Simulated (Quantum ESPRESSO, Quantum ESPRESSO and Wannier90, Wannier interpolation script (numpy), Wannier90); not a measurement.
# Strain and the Hall conductivities of Pt

Aim: follow the Hall conductivities of Pt as the cell is strained.

Program: Quantum ESPRESSO and Wannier90. Level of theory: PBE, plane waves, spinors with spin–orbit coupling; Wannier interpolation. Results are calculated unless marked as measured.

## Step 1: The starting structure

Symmetry: Fm-3m, No. 225, cubic system. Conventional cell: a = 3.922 Å, b = 3.922 Å, c = 3.922 Å, α = 90.00°, β = 90.00°, γ = 90.00°. Pt has 12 Pt at 2.77 Å nearest.

The cell is taken from the Crystallography Open Database. 

## Step 2: Self-consistent run, Quantum ESPRESSO

A spin Hall current needs spin–orbit coupling here, so the states are spinors from the start. The run fixes the density and the energy scale for the windows of the Wannier step.

Contents of scf.in:

```
&control
  calculation = 'scf', prefix = 'w', outdir = './tmp', pseudo_dir = './pseudo'
/
&system
  ibrav = 0, nat = 1, ntyp = 1
  ecutwfc = 71
  occupations = 'smearing', smearing = 'fd', degauss = 0.003675
  nbnd = 29
  noncolin = .true., lspinorb = .true.
/
&electrons
  conv_thr = 1e-09, mixing_beta = 0.4, mixing_mode = 'plain', electron_maxstep = 100
/
CELL_PARAMETERS angstrom
 0.00000000 1.96090000 1.96090000
 1.96090000 0.00000000 1.96090000
 1.96090000 1.96090000 0.00000000
ATOMIC_SPECIES
 Pt 1.0 Pt.upf
ATOMIC_POSITIONS crystal
 Pt 0.00000000 0.00000000 0.00000000
K_POINTS automatic
 9 9 9 0 0 0
```

On the command line:

```console
$ OMP_NUM_THREADS=1 mpirun -n 4 pw.x -nk 4 -in scf.in > scf.out
```

Log:

```text
[excerpt: banner, timings and solver notes left out]
Program PWSCF v.7.5 starts
     bravais-lattice index     =            0
     lattice parameter (alat)  =       5.2405  a.u.
     unit-cell volume          =     101.7637 (a.u.)^3
     number of atoms/cell      =            1
     number of atomic types    =            1
     number of electrons       =        18.00
     number of Kohn-Sham states=           29
[...]
Called by electrons:
     Called by c_bands:
     Called by *egterg:
     Called by h_psi:
                                        0.00s GPU  (     305 calls)
     General routines
     Parallel routines
=------------------------------------------------------------------------------=
   JOB DONE.
=------------------------------------------------------------------------------=
=------------------------------------------------------------------------------=
   JOB DONE.
=------------------------------------------------------------------------------=
[key lines of the parts left out:]
!    total energy              =    -261.62955407 Ry
the Fermi energy is    23.6483 ev
convergence has been achieved in   8 iterations
```

It took 8.5 s on 4 MPI ranks of Intel Xeon Platinum 8488C (Sapphire Rapids), shared host; 33 s of CPU time.

Read from the output:

```
Fermi energy : 23.65 eV
```

The run, held to time reversal, converged; its Fermi energy lies at 23.65 eV on this program's zero.

## Step 3: States on the Wannier mesh

This interface needs every point of a uniform mesh, without symmetry, and many empty states for the outer window.

Contents of nscf.in:

```
&control
  calculation = 'nscf', prefix = 'w', outdir = './tmp', pseudo_dir = './pseudo', verbosity = 'low'
/
&system
  ibrav = 0, nat = 1, ntyp = 1
  ecutwfc = 71
  occupations = 'smearing', smearing = 'fd', degauss = 0.003675
  nbnd = 46
  noncolin = .true., lspinorb = .true.
  nosym = .true., noinv = .true.
/
&electrons
  conv_thr = 1e-09, mixing_beta = 0.4, mixing_mode = 'plain', electron_maxstep = 100, diago_full_acc = .true.
/
CELL_PARAMETERS angstrom
 0.00000000 1.96090000 1.96090000
 1.96090000 0.00000000 1.96090000
 1.96090000 1.96090000 0.00000000
ATOMIC_SPECIES
 Pt 1.0 Pt.upf
ATOMIC_POSITIONS crystal
 Pt 0.00000000 0.00000000 0.00000000
K_POINTS crystal
216
 0.0000000000 0.0000000000 0.0000000000 0.00462963
 0.0000000000 0.0000000000 0.1666666667 0.00462963
 0.0000000000 0.0000000000 0.3333333333 0.00462963
 ... (the rest of the uniform mesh)
```

On the command line:

```console
$ OMP_NUM_THREADS=1 mpirun -n 4 pw.x -nk 4 -in nscf.in > nscf.out
```

Log:

```text
[excerpt: banner, timings and solver notes left out]
[banner, memory and clock lines left out]
     bravais-lattice index     =            0
     lattice parameter (alat)  =       5.2405  a.u.
     unit-cell volume          =     101.7637 (a.u.)^3
     number of atoms/cell      =            1
     number of atomic types    =            1
     number of electrons       =        18.00
     number of Kohn-Sham states=           46
     kinetic-energy cutoff     =      71.0000  Ry
     charge density cutoff     =     284.0000  Ry
[...]
Dense  grid:     8291 G-vectors     FFT dimensions: (  30,  30,  30)
     The potential is recalculated from file :
     ./tmp/w.save/charge-density
     Starting wfcs are   20 randomized atomic wfcs +   26 random wfcs
     Band Structure Calculation
     End of band structure calculation
     Number of k-points >= 100: set verbosity='high' to print the bands.
     the Fermi energy is    23.6476 ev
     (compare with:    23.6483 eV, computed in scf)
     XML data file, pseudopotentials, collected wavefunctions
                                        0.00s GPU  (    1790 calls)
                                        0.00s GPU  (    1790 calls)
```

Wall time 48 s (4 MPI ranks).

## Step 4: Overlaps, projections and spin matrices

Overlaps between neighbouring points give spreads and the position operator; the spin matrices serve the spin current.

Contents of pw2wan.in:

```
&inputpp
  outdir = './tmp', prefix = 'w', seedname = 'w'
  write_mmn = .true., write_amn = .true., write_spn = .true., spn_formatted = .true.
/
```

On the command line:

```console
$ OMP_NUM_THREADS=1 mpirun -n 4 pw2wannier90.x -in pw2wan.in > pw2wannier90.out
```

Log:

```text
[excerpt: banner, timings and solver notes left out]
[banner, memory and clock lines left out]
     Reading nscf_save data
     ./tmp/w.save/
     IMPORTANT: XC functional enforced from input :
     Exchange-correlation= PBE
                           (   1   4   3   4   0   0   0)
     Any further DFT definition will be discarded
     Please, verify this is what you really want
     Reading collected, re-writing distributed wavefunctions
      Spin CASE ( non-collinear )
  Wannier mode is: standalone
  -----------------
  *** Reading nnkp
  -----------------
[...]
0.000000    0.000000    0.000000  1  1  1    1.000000
[... cut ...]
  *** Compute  A projections
  Number of local k points =      216
  AMN calculated
  ---------------
  *** Compute  M
  ---------------
  Number of local k points =      216
  MMN calculated
  ------------------
  *** Compute  Spin
  ------------------
  Number of local k points =      216
  SPIN calculated
  *** Orbital terms are not computed
  *** SHC terms are not computed
  ----------------
  *** Write bands
  ----------------
  *** Plot info is not printed
  *** Parity info is not printed
  ------------
  *** Stop pp
  ------------
     Internal routines:
     Internal routines:
```

It took 16 s on 4 MPI ranks.

## Step 5: Wannier90

The subspace is chosen for smoothness across the zone with the frozen states kept; with no localisation steps the functions are the projections of the trial orbitals on that subspace.

Contents of w.win:

```
num_wann = 18
num_bands = 38
exclude_bands = 1-8
dis_win_max = 64.78
dis_froz_max = 26.65
dis_num_iter = 100
dis_conv_tol = 1e-7
dis_mix_ratio = 0.8
num_iter = 0
conv_tol = 1e-6
conv_window = 4
num_print_cycles = 50
guiding_centres = true
spinors = true
spn_formatted = true
write_u_matrices = true
begin projections
f=0.000000,0.000000,0.000000:s;p;d
end projections
begin unit_cell_cart
ang
 0.00000000 1.96090000 1.96090000
 1.96090000 0.00000000 1.96090000
 1.96090000 1.96090000 0.00000000
end unit_cell_cart
begin atoms_frac
Pt 0.00000000 0.00000000 0.00000000
end atoms_frac
mp_grid = 6 6 6
begin kpoints
 0.0000000000 0.0000000000 0.0000000000
 0.0000000000 0.0000000000 0.1666666667
 0.0000000000 0.0000000000 0.3333333333
 ... (the rest of the uniform mesh)
end kpoints
```

On the command line:

```console
$ OMP_NUM_THREADS=1 mpirun -n 4 wannier90.x w > wannier90.out
```

Log:

```text
[excerpt: banners, tables of k-points and intermediate centres left out]
                                    SYSTEM
                                    ------
                              Lattice Vectors (Ang)
                    a_1     0.000000   1.960900   1.960900
                    a_2     1.960900   0.000000   1.960900
                    a_3     1.960900   1.960900   0.000000
                   Unit Cell Volume:      15.07983  (Ang^3)
                        Reciprocal-Space Vectors (Ang^-1)
                    b_1    -1.602118   1.602118   1.602118
[...]
 All done: wannier90 exiting
```

Numbers from this step:

| Property | Result |
| --- | --- |
| gauge-invariant spread | 14.10 Å² |
| diagonal spread | 0.001628 Å² |
| off-diagonal spread | 10.16 Å² |
| total spread | 24.26 Å² |

Interpolated by postw90 (geninterp) along a path through the zone, the model misses the run's bands near the Fermi energy by 5.5 meV r.m.s. (24 meV at most).

## Step 6: Berry-phase sums

Now the model is summed over the zone. Several meshes show the convergence; the finer ones use the symmetry of the state to skip equivalent points.

A script takes Wannier90's subspace and gauge as they are, with no iterations of its own, and reads the exact spin matrices. Pairs of states closer than 0.02 eV are damped in the spin and orbital sums (the key broadening serves the optics alone). Meshes are rounded to multiples of the Wannier mesh, and the results are averaged over the point group, which imposes its zeros and equalities. 

Contents of berry.in:

```
seed = w
model = wannier90
reduce_mesh = true
fermi_energy = 23.64831
temperature = 300
threads = 4
electrons = 10
meshes = 42 42 42  90 90 90  138 138 138
outer_window = 13.17 64.78
frozen_window = 13.17 26.65
broadening = 0.05
```

On the command line:

```console
$ python berry.py berry.in
```

Log:

```text
Wannier interpolation of Berry-phase quantities

 bands 38, functions 18, k-points 216 (6 6 6), neighbours 8
 states in the outer window: 32 to 36; frozen: 10 to 12
 subspace: Omega_I = 14.1004 A^2 [...]; least singular value of the projections 1.25e-01; [...]; share on the trial orbitals 0.9937
 total spread 24.2622 A^2
   n      centre (A)                     spread (A^2)
   1    0.0000    0.0000    0.0000     1.8527
   2    0.0000    0.0000    0.0000     1.8527
   3    0.0000    0.0000    0.0000     2.0564
   4    0.0000    0.0000    0.0000     2.0564
   5    0.0000    0.0000    0.0000     2.0564
   6    0.0000    0.0000    0.0000     2.0564
[...]
sums are averaged over 96 operations of the point group (48 with time reversal)
 Fermi level of the model for 10 electrons at 300 K: 23.6713 eV (+23 meV from the typed one)
 model ready after 6 s

 anomalous Hall conductivity at the Fermi level (S/cm)
   mesh            T = 0: yz          zx          xy    |  T: yz          zx          xy       seconds   points summed
   42   42   42          0.0         0.0         0.0  |         0.0         0.0         0.0      11.5     74088
   90   90   90          0.0         0.0         0.0  |         0.0         0.0         0.0       4.0     25920
  138  138  138          0.0         0.0         0.0  |         0.0         0.0         0.0      11.9     78624
 mesh 42 42 42: spin Hall z:xy x:yz y:zx    2162.1    2162.1    2162.1; orbital     613.2     613.2     613.2; Nernst   0.000   0.000   0.000
 mesh 90 90 90: spin Hall z:xy x:yz y:zx    2161.5    2161.5    2161.5; orbital     611.5     611.5     611.5; Nernst   0.000   0.000   0.000
 mesh 138 138 138: spin Hall z:xy x:yz y:zx    2162.0    2162.0    2162.0; orbital     612.5     612.5     612.5; Nernst   0.000   0.000   0.000
 largest part removed by the averaging on the shifted mesh 42 42 42 (noise of model and mesh): ahc 0, shc 1, ohc 4

 at the Fermi level, T = 300 K: states below 10.000, density of states 1.742 /eV a cell
[...]
plasma energies xx yy zz (eV):    7.523    7.523    7.523
[...]
spin Hall conductivity ((hbar/e) S/cm); rows current, columns field
   x         0.0        0.0        0.0
             0.0        0.0     2162.0
             0.0    -2162.0        0.0
   y         0.0        0.0    -2162.0
             0.0        0.0        0.0
          2162.0        0.0        0.0
   z         0.0     2162.0        0.0
         -2162.0        0.0        0.0
             0.0        0.0        0.0
 orbital (atom-centred) Hall conductivity ((hbar/e) S/cm); rows current, columns field
   x         0.0        0.0        0.0
             0.0        0.0      612.5
             0.0     -612.5        0.0
   y         0.0        0.0     -612.5
             0.0        0.0        0.0
           612.5        0.0        0.0
   z         0.0      612.5        0.0
          -612.5        0.0        0.0
             0.0        0.0        0.0
[...]
done after 33 s
```

The job ended after 34 s (4 threads; peak memory 0.26 GiB; 2 min of CPU time).

Counting electrons on the dense mesh moves the Fermi energy by +23 meV from the typed one; the mesh and smearing of the self-consistent run and the miss of the model all enter. All sums of the script use the moved value.

The model follows the run's bands within 1.5 eV of the Fermi energy to 5.5 meV r.m.s. and 24 meV at worst, inside the 50 and 400 meV that were set as limits.

On the meshes from coarse to fine the spin Hall component z:xy at 300 K reads 2162, 2162 and 2162 (hbar/e) S/cm. The last step changes it by under 1 %, so at the Fermi energy the sum has settled for this model.

T = 300 K, mesh [138, 138, 138]. The spin Hall conductivity, z:xy = x:yz = y:zx by shift of the Fermi energy, zero at the neutral filling:

shift of the Fermi energy (eV), spin Hall conductivity, z:xy = x:yz = y:zx ((hbar/e) S/cm) and a bar from the least value:
```
    -1.50       -423 
    -1.35       -166 ###
    -1.20          5 #####
    -1.05        187 #######
    -0.95        306 ########
    -0.80        462 ##########
    -0.65        657 ############
    -0.50        865 ###############
    -0.35       1114 ##################
    -0.20       1593 #######################
    -0.05       2081 #############################
     0.00       2162 ##############################
     0.05       2186 ##############################
     0.20       2081 #############################
     0.35       1865 ##########################
     0.50       1610 #######################
     0.65       1367 #####################
     0.80       1148 ##################
     0.95        932 ################
     1.05        834 ##############
     1.20        731 #############
     1.35        651 ############
     1.50        587 ############
```

## Step 7: Self-consistent run, Quantum ESPRESSO

The cell is changed (axial strain -0.040, counted from the unstrained cell), and the chain is run anew.

The cell differs from the one that the last finished run ended in (a 2.773 → 2.748 Å, b 2.773 → 2.748 Å, c 2.773 → 2.830 Å, α 60.0 → 59.0°, β 60.0 → 59.0°, γ 60.0 → 62.0°).

Changes to scf.in since step 2:

```diff
@@ -14,5 +14,5 @@
 CELL_PARAMETERS angstrom
- 0.00000000 1.96090000 1.96090000
- 1.96090000 0.00000000 1.96090000
- 1.96090000 1.96090000 0.00000000
+ 0.00000000 2.00133518 1.88246400
+ 2.00133518 0.00000000 1.88246400
+ 2.00133518 2.00133518 0.00000000
 ATOMIC_SPECIES
```

On the command line:

```console
$ OMP_NUM_THREADS=1 mpirun -n 4 pw.x -nk 4 -in scf.in > scf.out
```

Log:

```text
[excerpt: banner, timings and solver notes left out]
[banner, memory and clock lines left out]
     bravais-lattice index     =            0
     lattice parameter (alat)  =       5.1921  a.u.
     unit-cell volume          =     101.7637 (a.u.)^3
     number of atoms/cell      =            1
     number of atomic types    =            1
     number of electrons       =        18.00
     number of Kohn-Sham states=           29
[...]
The total energy is F=E-TS. E is the sum of the following terms:
     one-electron contribution =     -51.51476188 Ry
     hartree contribution      =      38.03872066 Ry
     xc contribution           =     -47.71818716 Ry
     ewald contribution        =    -200.43356047 Ry
     convergence has been achieved in   8 iterations
     XML data file, charge density, pseudopotentials, collected wavefunctions
                                        0.00s GPU  (     624 calls)
                                        0.00s GPU  (     624 calls)
[key lines of the parts left out:]
!    total energy              =    -261.62868567 Ry
the Fermi energy is    23.6394 ev
```

Elapsed: 16 s, on 4 MPI ranks; 64 s of CPU time.

Read from the output:

```yaml
fermi_energy: 23.64 eV
```

The run, held to time reversal, converged; its Fermi energy lies at 23.64 eV on this program's zero.

## Step 8: Wannier90

Wannier90 is run for this member, with no localisation steps.

Changes to w.win since step 5:

```diff
@@ -3,4 +3,4 @@
 exclude_bands = 1-8
-dis_win_max = 64.78
-dis_froz_max = 26.65
+dis_win_max = 65.12
+dis_froz_max = 26.64
 dis_num_iter = 100
@@ -21,5 +21,5 @@
 ang
- 0.00000000 1.96090000 1.96090000
- 1.96090000 0.00000000 1.96090000
- 1.96090000 1.96090000 0.00000000
+ 0.00000000 2.00133518 1.88246400
+ 2.00133518 0.00000000 1.88246400
+ 2.00133518 2.00133518 0.00000000
 end unit_cell_cart
```

On the command line:

```console
$ OMP_NUM_THREADS=1 mpirun -n 4 wannier90.x w > wannier90.out
```

Log:

```text
[excerpt: banners, tables of k-points and intermediate centres left out]
                                    SYSTEM
                                    ------
                              Lattice Vectors (Ang)
                    a_1     0.000000   2.001335   1.882464
                    a_2     2.001335   0.000000   1.882464
                    a_3     2.001335   2.001335   0.000000
                   Unit Cell Volume:      15.07983  (Ang^3)
                        Reciprocal-Space Vectors (Ang^-1)
                    b_1    -1.569748   1.569748   1.668873
[...]
 All done: wannier90 exiting
```

Numbers from this step:

| Property | Result |
| --- | --- |
| gauge-invariant spread | 14.13 Å² |
| diagonal spread | 0.001114 Å² |
| off-diagonal spread | 10.11 Å² |
| total spread | 24.24 Å² |

Interpolated by postw90 (geninterp) along a path through the zone, the model misses the run's bands near the Fermi energy by 4.8 meV r.m.s. (21 meV at most).

[end of part 1 of 2]

[Logs and program files are shortened in this print: banners, set-up blocks, solver, clock and traceback lines can be left out without a mark of their own.]

[Logs are printed without paths, hosts, clocks, repeated set-up lines and the standing remarks that a program may print on its own settings, such as how far it seeks lower states.]

[Hosts, paths, dates, database ids (printed as entryN), source tags and the programs' standing remarks are cut or masked in the printed files.]

[Where a cell is said to come from a database of computed structures, the database is the Materials Project.]

[Lattice constants of own cells that a recipe calls measured were typed without a cited source.]
